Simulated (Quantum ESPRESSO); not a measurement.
# Collinear magnetic orders of MnSb with Quantum ESPRESSO

A self-consistent run ends on one state, which hangs on the start. Several orders of MnSb are started in Quantum ESPRESSO and their energies compared.

Main program and level: Quantum ESPRESSO 7.5; PBE; plane waves with GBRV 1.5 PBE potentials, no spin-orbit coupling.

The database entry behind the starting cell differs from later determinations by our own check (a about 0.5 % long), so it need not match the best structure at ambient conditions.

## (1) Starting point

It takes space group P6_3/mmc (No. 194, hexagonal). Conventional cell: a = 4.150 Å, b = 4.150 Å, c = 5.780 Å, α = 90.00°, β = 90.00°, γ = 120.00°. Nearest to Mn lie 6 Sb at 2.80 Å and 2 Mn at 2.89 Å. Nearest to Sb lie 6 Mn at 2.80 Å. Farther neighbours are not listed.

The cell comes from the Crystallography Open Database.

## (2) Run 1, typed as ferro ++

The signs are those of the starting moments on the seeded atoms, the atoms that are given a moment.

ASE passes magmoms on as starting_magnetization. pw.x reads values of 1 or more as Bohr magnetons; where all are smaller, it reads them as fractions of the valence charge.

pw.py reads:

```python
from ase import Atoms
from ase.calculators.espresso import Espresso, EspressoProfile

atoms = Atoms(['Mn', 'Mn', 'Sb', 'Sb'],
    cell=[[4.15, 0.0, 0.0],
         [-2.075, 3.59400543, 0.0],
         [0.0, 0.0, 5.78]],
    scaled_positions=[[0.0, 0.0, 0.0],
         [0.0, 0.0, 0.5],
         [0.33333333, 0.66666667, 0.25],
         [0.66666667, 0.33333333, 0.75]],
    pbc=True,
    magmoms=[3.5, 3.5, 0.0, 0.0])
input_data = {
    'control': {'calculation': 'scf', 'prefix': 'pwscf', 'outdir': './tmp', 'disk_io': 'nowf'},
    'system': {'ecutwfc': 40.0, 'ecutrho': 280.0, 'nbnd': 43, 'occupations': 'smearing', 'smearing': 'fd', 'degauss': 0.00367493, 'nspin': 2},
    'electrons': {'conv_thr': 8e-09, 'electron_maxstep': 150, 'mixing_beta': 0.3},
}
atoms.calc = Espresso(
    profile=EspressoProfile(command='mpirun -n 4 pw.x -nk 4', pseudo_dir='pseudo'),
    pseudopotentials={'Mn': 'mn_pbe_v1.5.uspp.F.UPF', 'Sb': 'sb_pbe_v1.4.uspp.F.UPF'},
    input_data=input_data,
    kpts=(8, 8, 8),
    koffset=(0, 0, 0))
atoms.get_potential_energy()
energy = atoms.calc.results['free_energy']
print(f'free energy: {energy:.6f} eV')
print('site moments (muB):', atoms.get_magnetic_moments().round(3))
```

Started as:

```bash
> OMP_NUM_THREADS=1 python3 pw.py > pw.log
```

The program printed:

```text
free energy: -10780.100471 eV
site moments (muB): [ 3.463  3.463 -0.13  -0.13 ]

--- espresso.pwo ---
Program PWSCF v.7.5 starts

Warning: card &CELL ignored
Warning: card &FCP ignored
Warning: card &RISM ignored

     Message from routine setup:
     using ibrav=0 with symmetry is DISCOURAGED, use correct ibrav instead

     K-points division:     npool     =       4
     Subspace diagonalization in iterative solution of the eigenvalue problem:

     G-vector sticks info
     --------------------
     sticks:   dense  smooth     PW     G-vecs:    dense   smooth      PW
     Sum        1189     673    199                46007    19843    3223

     Using Slab Decomposition

     bravais-lattice index     =            0
     lattice parameter (alat)  =       7.8424  a.u.
     unit-cell volume          =     581.7699 (a.u.)^3
     number of atoms/cell      =            4
     number of atomic types    =            2
     number of electrons       =        60.00
     number of Kohn-Sham states=           43
     kinetic-energy cutoff     =      40.0000  Ry
     charge density cutoff     =     280.0000  Ry
     scf convergence threshold =      8.0E-09
     mixing beta               =       0.3000
     number of iterations used =            8  plain     mixing
     Exchange-correlation=  SLA  PW   PBX  PBC
                           (   1   4   3   4   0   0   0)

     celldm(1)=   7.842363  celldm(2)=   0.000000  celldm(3)=   0.000000
     celldm(4)=   0.000000  celldm(5)=   0.000000  celldm(6)=   0.000000

     crystal axes: (cart. coord. in units of alat)
               a(1) = (   1.000000   0.000000   0.000000 )
               a(2) = (  -0.500000   0.866025   0.000000 )
               a(3) = (   0.000000   0.000000   1.392771 )

     reciprocal axes: (cart. coord. in units 2 pi/alat)
               b(1) = (  1.000000  0.577350 -0.000000 )
               b(2) = (  0.000000  1.154701  0.000000 )
               b(3) = (  0.000000 -0.000000  0.717993 )

     PseudoPot. # 1 for Mn read from file:
     mn_pbe_v1.5.uspp.F.UPF
     Pseudo is Ultrasoft + core correction, Zval = 15.0
     Generated by new atomic code, or converted to UPF format
     Using radial grid of  859 points,  6 beta functions with:
                l(1) =   0
                l(2) =   0
                l(3) =   1
                l(4) =   1
                l(5) =   2
                l(6) =   2
     Q(r) pseudized with  8 coefficients,  rinner =    0.950   0.950   0.950
                                                       0.950   0.950

     PseudoPot. # 2 for Sb read from file:
     sb_pbe_v1.4.uspp.F.UPF
     Pseudo is Ultrasoft + core correction, Zval = 15.0
     Generated by new atomic code, or converted to UPF format
     Using radial grid of  891 points,  6 beta functions with:
                l(1) =   0
                l(2) =   0
                l(3) =   1
                l(4) =   1
                l(5) =   2
                l(6) =   2
     Q(r) pseudized with  8 coefficients,  rinner =    1.350   1.350   1.350
                                                       1.350   1.350

     atomic species   valence    mass     pseudopotential
     Mn               15.00    54.93804     Mn( 1.00)
     Sb               15.00   121.76000     Sb( 1.00)

     Starting magnetic structure
     atomic species   magnetization
     Mn              0.233
     Sb              0.000

     24 Sym. Ops., with inversion, found (12 have fractional translation)

   Cartesian axes

     site n.     atom                  positions (alat units)
         1        Mn     tau(   1) = (   0.0000000   0.0000000   0.0000000  )
         2        Mn     tau(   2) = (   0.0000000   0.0000000   0.6963855  )
         3        Sb     tau(   3) = (  -0.0000000   0.5773503   0.3481928  )
         4        Sb     tau(   4) = (   0.5000000   0.2886751   1.0445783  )

     number of k points=    50  Fermi-Dirac smearing, width (Ry)=  0.0037
                       cart. coord. in units 2pi/alat
        k(    1) = (   0.0000000   0.0000000   0.0000000), wk =   0.0019531
        k(    2) = (   0.0000000   0.0000000   0.0897491), wk =   0.0039062
        k(    3) = (   0.0000000   0.0000000   0.1794983), wk =   0.0039062
        k(    4) = (   0.0000000   0.0000000   0.2692474), wk =   0.0039062
        k(    5) = (   0.0000000   0.0000000  -0.3589965), wk =   0.0019531
        [... 45 further k-points ...]

     Dense  grid:    46007 G-vectors     FFT dimensions: (  45,  45,  60)

     Smooth grid:    19843 G-vectors     FFT dimensions: (  32,  32,  48)

     Check: negative core charge=   -0.000030
     Generating pointlists ...
     new r_m :   0.2781 (alat units)  2.1811 (a.u.) for type    1
     new r_m :   0.2781 (alat units)  2.1811 (a.u.) for type    2

     Initial potential from superposition of free atoms

     starting charge      56.9998, renormalised to      60.0000
     Starting wfcs are   44 randomized atomic wfcs

     Self-consistent Calculation

     iteration #  1     ecut=    40.00 Ry     beta= 0.30
     Davidson diagonalization with overlap
     ethr =  1.00E-02,  avg # of iterations =  6.0

     total energy              =    -789.25536722 Ry
     estimated scf accuracy    <      11.46949745 Ry

     total magnetization       =     4.14 Bohr mag/cell
     absolute magnetization    =     4.43 Bohr mag/cell

     iteration #  2     ecut=    40.00 Ry     beta= 0.30
     Davidson diagonalization with overlap
     ethr =  1.00E-02,  avg # of iterations =  3.2

     total energy              =    -790.07302797 Ry
     estimated scf accuracy    <      17.42733395 Ry

     total magnetization       =     1.69 Bohr mag/cell
     absolute magnetization    =     2.25 Bohr mag/cell

     iteration #  3     ecut=    40.00 Ry     beta= 0.30
     Davidson diagonalization with overlap
     ethr =  1.00E-02,  avg # of iterations =  2.0

     total energy              =    -792.22216533 Ry
     estimated scf accuracy    <       0.68713700 Ry

     total magnetization       =     6.06 Bohr mag/cell
     absolute magnetization    =     6.56 Bohr mag/cell

     [... further iterations left out ...]

     iteration # 11     ecut=    40.00 Ry     beta= 0.30
     Davidson diagonalization with overlap
     ethr =  1.08E-09,  avg # of iterations =  3.4

     negative rho (up, down):  0.000E+00 1.433E-04

     total energy              =    -792.32283910 Ry
     estimated scf accuracy    <       0.00000227 Ry

     total magnetization       =     6.75 Bohr mag/cell
     absolute magnetization    =     7.66 Bohr mag/cell

     iteration # 12     ecut=    40.00 Ry     beta= 0.30
     Davidson diagonalization with overlap
     ethr =  1.08E-09,  avg # of iterations =  2.7

     negative rho (up, down):  0.000E+00 1.431E-04

     total energy              =    -792.32283980 Ry
     estimated scf accuracy    <       0.00000006 Ry

     total magnetization       =     6.75 Bohr mag/cell
     absolute magnetization    =     7.66 Bohr mag/cell

     iteration # 13     ecut=    40.00 Ry     beta= 0.30
     Davidson diagonalization with overlap
     ethr =  1.01E-10,  avg # of iterations =  2.1

     negative rho (up, down):  0.000E+00 1.437E-04

     total energy              =    -792.32283985 Ry
     estimated scf accuracy    <       0.00000002 Ry

     total magnetization       =     6.75 Bohr mag/cell
     absolute magnetization    =     7.66 Bohr mag/cell

     iteration # 14     ecut=    40.00 Ry     beta= 0.30
     Davidson diagonalization with overlap
     ethr =  2.92E-11,  avg # of iterations =  2.1

     negative rho (up, down):  0.000E+00 1.435E-04

     Magnetic moment per site  (integrated on atomic sphere of radius R)
     atom   1 (R=0.278)  charge= 13.7152  magn=  3.4629
     atom   2 (R=0.278)  charge= 13.7152  magn=  3.4629
     atom   3 (R=0.278)  charge= 12.4828  magn= -0.1295
     atom   4 (R=0.278)  charge= 12.4828  magn= -0.1295

     End of self-consistent calculation

     Number of k-points >= 100: set verbosity='high' to print the bands.

     the Fermi energy is    12.1477 ev

!    total energy              =    -792.32283989 Ry
     estimated scf accuracy    <          5.0E-10 Ry
     smearing contrib. (-TS)   =      -0.00129450 Ry
     internal energy E=F+TS    =    -792.32154540 Ry

     The total energy is F=E-TS. E is the sum of the following terms:
     one-electron contribution =    -398.86627777 Ry
     hartree contribution      =     228.85564104 Ry
     xc contribution           =    -141.46993742 Ry
     ewald contribution        =    -480.84097125 Ry

     total magnetization       =     6.75 Bohr mag/cell
     absolute magnetization    =     7.66 Bohr mag/cell

     convergence has been achieved in  14 iterations

=------------------------------------------------------------------------------=
   JOB DONE.
=------------------------------------------------------------------------------=
```

It took 63 s on 4 MPI ranks of Arm Neoverse V1, shared host; peak memory 0.67 GiB; 4.2 min of CPU time.

Spin moment in the atom's sphere by atom:

```csv
atom,spin moment in the atom's sphere (μB)
Mn1,3.46
Mn2,3.46
Sb3,-0.13
Sb4,-0.13
```

Numbers from this step:

* smearing term TS: 0.01761 eV
* magnetization: 6.748 μB
* absolute magnetization: 7.655 μB
* final state: ferromagnetic

## (3) Run 2 (antiferro +−)

pw.py: that of step 2 with these lines changed.

```diff
@@ -12,6 +12,6 @@
     pbc=True,
-    magmoms=[3.5, 3.5, 0.0, 0.0])
+    magmoms=[3.5, -3.5, 0.0, 0.0])
 input_data = {
     'control': {'calculation': 'scf', 'prefix': 'pwscf', 'outdir': './tmp', 'disk_io': 'nowf'},
-    'system': {'ecutwfc': 40.0, 'ecutrho': 280.0, 'nbnd': 43, 'occupations': 'smearing', 'smearing': 'fd', 'degauss': 0.00367493, 'nspin': 2},
+    'system': {'ecutwfc': 40.0, 'ecutrho': 280.0, 'nbnd': 39, 'occupations': 'smearing', 'smearing': 'fd', 'degauss': 0.00367493, 'nspin': 2},
     'electrons': {'conv_thr': 8e-09, 'electron_maxstep': 150, 'mixing_beta': 0.3},
```

espresso.pwi reads:

```
&CONTROL
   calculation      = 'scf'
   outdir           = './tmp'
   prefix           = 'pwscf'
   disk_io          = 'nowf'
   pseudo_dir       = 'pseudo'
/
&SYSTEM
   nbnd             = 39
   ecutwfc          = 40.0
   ecutrho          = 280.0
   occupations      = 'smearing'
   degauss          = 0.00367493
   smearing         = 'fd'
   nspin            = 2
   starting_magnetization(1) = 3.5
   starting_magnetization(2) = -3.5
   starting_magnetization(3) = 0.0
   ntyp             = 3
   nat              = 4
   ibrav            = 0
/
&ELECTRONS
   electron_maxstep = 150
   conv_thr         = 8e-09
   mixing_beta      = 0.3
/
&IONS
/
&CELL
/
&FCP
/
&RISM
/
ATOMIC_SPECIES
Mn  54.938044 mn_pbe_v1.5.uspp.F.UPF
Mn1 54.938044 mn_pbe_v1.5.uspp.F.UPF
Sb  121.76 sb_pbe_v1.4.uspp.F.UPF

K_POINTS automatic
8 8 8  0 0 0

CELL_PARAMETERS angstrom
4.15000000000000 0.00000000000000 0.00000000000000
-2.07500000000000 3.59400543000000 0.00000000000000
0.00000000000000 0.00000000000000 5.78000000000000

ATOMIC_POSITIONS angstrom
Mn  0.0000000000 0.0000000000 0.0000000000  
Mn1 0.0000000000 0.0000000000 2.8900000000  
Sb  -0.0000000207 2.3960036320 1.4450000000  
Sb  2.0750000208 1.1980017980 4.3350000000
```

Started as:

```bash
> OMP_NUM_THREADS=1 python3 pw.py > pw.log
```

The program printed:

```text
[banner, memory and clock lines left out]
free energy: -10779.870192 eV
site moments (muB): [ 3.412 -3.412 -0.    -0.   ]

--- espresso.pwo ---
Program PWSCF v.7.5 starts

Warning: card &CELL ignored
Warning: card &FCP ignored
Warning: card &RISM ignored

     Message from routine setup:
     using ibrav=0 with symmetry is DISCOURAGED, use correct ibrav instead

     bravais-lattice index     =            0
     lattice parameter (alat)  =       7.8424  a.u.
     unit-cell volume          =     581.7699 (a.u.)^3
     number of atoms/cell      =            4
     number of atomic types    =            3
     number of electrons       =        60.00
     number of Kohn-Sham states=           39
     kinetic-energy cutoff     =      40.0000  Ry
     charge density cutoff     =     280.0000  Ry
     scf convergence threshold =      8.0E-09
     mixing beta               =       0.3000
     number of iterations used =            8  plain     mixing
     Exchange-correlation=  SLA  PW   PBX  PBC
                           (   1   4   3   4   0   0   0)

     celldm(1)=   7.842363  celldm(2)=   0.000000  celldm(3)=   0.000000
     celldm(4)=   0.000000  celldm(5)=   0.000000  celldm(6)=   0.000000

     crystal axes: (cart. coord. in units of alat)
               a(1) = (   1.000000   0.000000   0.000000 )
               a(2) = (  -0.500000   0.866025   0.000000 )
               a(3) = (   0.000000   0.000000   1.392771 )

     reciprocal axes: (cart. coord. in units 2 pi/alat)
               b(1) = (  1.000000  0.577350 -0.000000 )
               b(2) = (  0.000000  1.154701  0.000000 )
               b(3) = (  0.000000 -0.000000  0.717993 )

     PseudoPot. # 1 for Mn read from file:
     mn_pbe_v1.5.uspp.F.UPF
     Pseudo is Ultrasoft + core correction, Zval = 15.0

     PseudoPot. # 2 for Mn read from file:
     mn_pbe_v1.5.uspp.F.UPF
     Pseudo is Ultrasoft + core correction, Zval = 15.0

     PseudoPot. # 3 for Sb read from file:
     sb_pbe_v1.4.uspp.F.UPF
     Pseudo is Ultrasoft + core correction, Zval = 15.0

     atomic species   valence    mass     pseudopotential
     Mn               15.00    54.93804     Mn( 1.00)
     Mn1              15.00    54.93804     Mn( 1.00)
     Sb               15.00   121.76000     Sb( 1.00)

     Starting magnetic structure
     atomic species   magnetization
     Mn              0.233
     Mn1            -0.233
     Sb              0.000

     12 Sym. Ops., with inversion, found

   Cartesian axes

     site n.     atom                  positions (alat units)
         1        Mn     tau(   1) = (   0.0000000   0.0000000   0.0000000  )
         2        Mn1    tau(   2) = (   0.0000000   0.0000000   0.6963855  )
         3        Sb     tau(   3) = (  -0.0000000   0.5773503   0.3481928  )
         4        Sb     tau(   4) = (   0.5000000   0.2886751   1.0445783  )

     number of k points=    65  Fermi-Dirac smearing, width (Ry)=  0.0037
                       cart. coord. in units 2pi/alat
        k(    1) = (   0.0000000   0.0000000   0.0000000), wk =   0.0019531
        k(    2) = (   0.0000000   0.0000000   0.0897491), wk =   0.0039062
        k(    3) = (   0.0000000   0.0000000   0.1794983), wk =   0.0039062
        k(    4) = (   0.0000000   0.0000000   0.2692474), wk =   0.0039062
        k(    5) = (   0.0000000   0.0000000  -0.3589965), wk =   0.0019531
        [... 60 further k-points ...]

     Dense  grid:    46007 G-vectors     FFT dimensions: (  45,  45,  60)

     Smooth grid:    19843 G-vectors     FFT dimensions: (  32,  32,  45)

     Check: negative core charge=   -0.000030
     Generating pointlists ...
     new r_m :   0.2781 (alat units)  2.1811 (a.u.) for type    1
     new r_m :   0.2781 (alat units)  2.1811 (a.u.) for type    2
     new r_m :   0.2781 (alat units)  2.1811 (a.u.) for type    3

     Initial potential from superposition of free atoms

     starting charge      56.9998, renormalised to      60.0000
     Starting wfcs are   44 randomized atomic wfcs

     Self-consistent Calculation

     iteration #  1     ecut=    40.00 Ry     beta= 0.30
     Davidson diagonalization with overlap
     ethr =  1.00E-02,  avg # of iterations =  3.7

     total energy              =    -789.55456475 Ry
     estimated scf accuracy    <      10.79707001 Ry

     total magnetization       =     0.00 Bohr mag/cell
     absolute magnetization    =     4.60 Bohr mag/cell

     iteration #  2     ecut=    40.00 Ry     beta= 0.30
     Davidson diagonalization with overlap
     ethr =  1.00E-02,  avg # of iterations =  3.9

     total energy              =    -790.21648604 Ry
     estimated scf accuracy    <      15.52849174 Ry

     total magnetization       =    -0.02 Bohr mag/cell
     absolute magnetization    =     2.56 Bohr mag/cell

     [... further iterations left out ...]

     iteration # 14     ecut=    40.00 Ry     beta= 0.30
     Davidson diagonalization with overlap
     ethr =  2.33E-10,  avg # of iterations =  2.4

     negative rho (up, down):  2.907E-05 2.911E-05

     total energy              =    -792.30591469 Ry
     estimated scf accuracy    <       0.00000003 Ry

     total magnetization       =     0.00 Bohr mag/cell
     absolute magnetization    =     7.38 Bohr mag/cell

     iteration # 15     ecut=    40.00 Ry     beta= 0.30
     Davidson diagonalization with overlap
     ethr =  4.56E-11,  avg # of iterations =  2.4

     negative rho (up, down):  2.922E-05 2.929E-05

     Magnetic moment per site  (integrated on atomic sphere of radius R)
     atom   1 (R=0.278)  charge= 13.7173  magn=  3.4123
     atom   2 (R=0.278)  charge= 13.7174  magn= -3.4123
     atom   3 (R=0.278)  charge= 12.4778  magn= -0.0000
     atom   4 (R=0.278)  charge= 12.4778  magn= -0.0000

     End of self-consistent calculation

     Number of k-points >= 100: set verbosity='high' to print the bands.

     the Fermi energy is    12.0867 ev

!    total energy              =    -792.30591473 Ry
     estimated scf accuracy    <          7.4E-09 Ry
     smearing contrib. (-TS)   =      -0.00235000 Ry
     internal energy E=F+TS    =    -792.30356473 Ry

     The total energy is F=E-TS. E is the sum of the following terms:
     one-electron contribution =    -398.81728085 Ry
     hartree contribution      =     228.80486928 Ry
     xc contribution           =    -141.45018192 Ry
     ewald contribution        =    -480.84097125 Ry

     total magnetization       =     0.00 Bohr mag/cell
     absolute magnetization    =     7.39 Bohr mag/cell

     convergence has been achieved in  15 iterations
```

It took 74 s on 4 MPI ranks; peak memory 0.71 GiB; 4.9 min of CPU time.

Spin moment in the atom's sphere by atom:

```
atom  spin moment in the atom's sphere (μB)
 Mn1                                   3.41
 Mn2                                  -3.41
 Sb3                                   0.00
 Sb4                                   0.00
```

Read from the output:

| Quantity | Value |
| --- | --- |
| smearing term TS | 0.03197 eV |
| magnetization | 0 μB |
| absolute magnetization | 7.385 μB |
| final state | antiferromagnetic |

(Continued in part 2 of 2.)

[Logs and program files are shortened in this print: banners, set-up blocks, solver, clock and traceback lines can be left out without a mark of their own.]

[Logs are printed without paths, hosts, clocks, repeated set-up lines and the standing remarks that a program may print on its own settings, such as how far it seeks lower states.]

[Hosts, paths, dates, database ids (printed as entryN), source tags and the programs' standing remarks are cut or masked in the printed files.]

[Where a cell is said to come from a database of computed structures, the database is the Materials Project.]
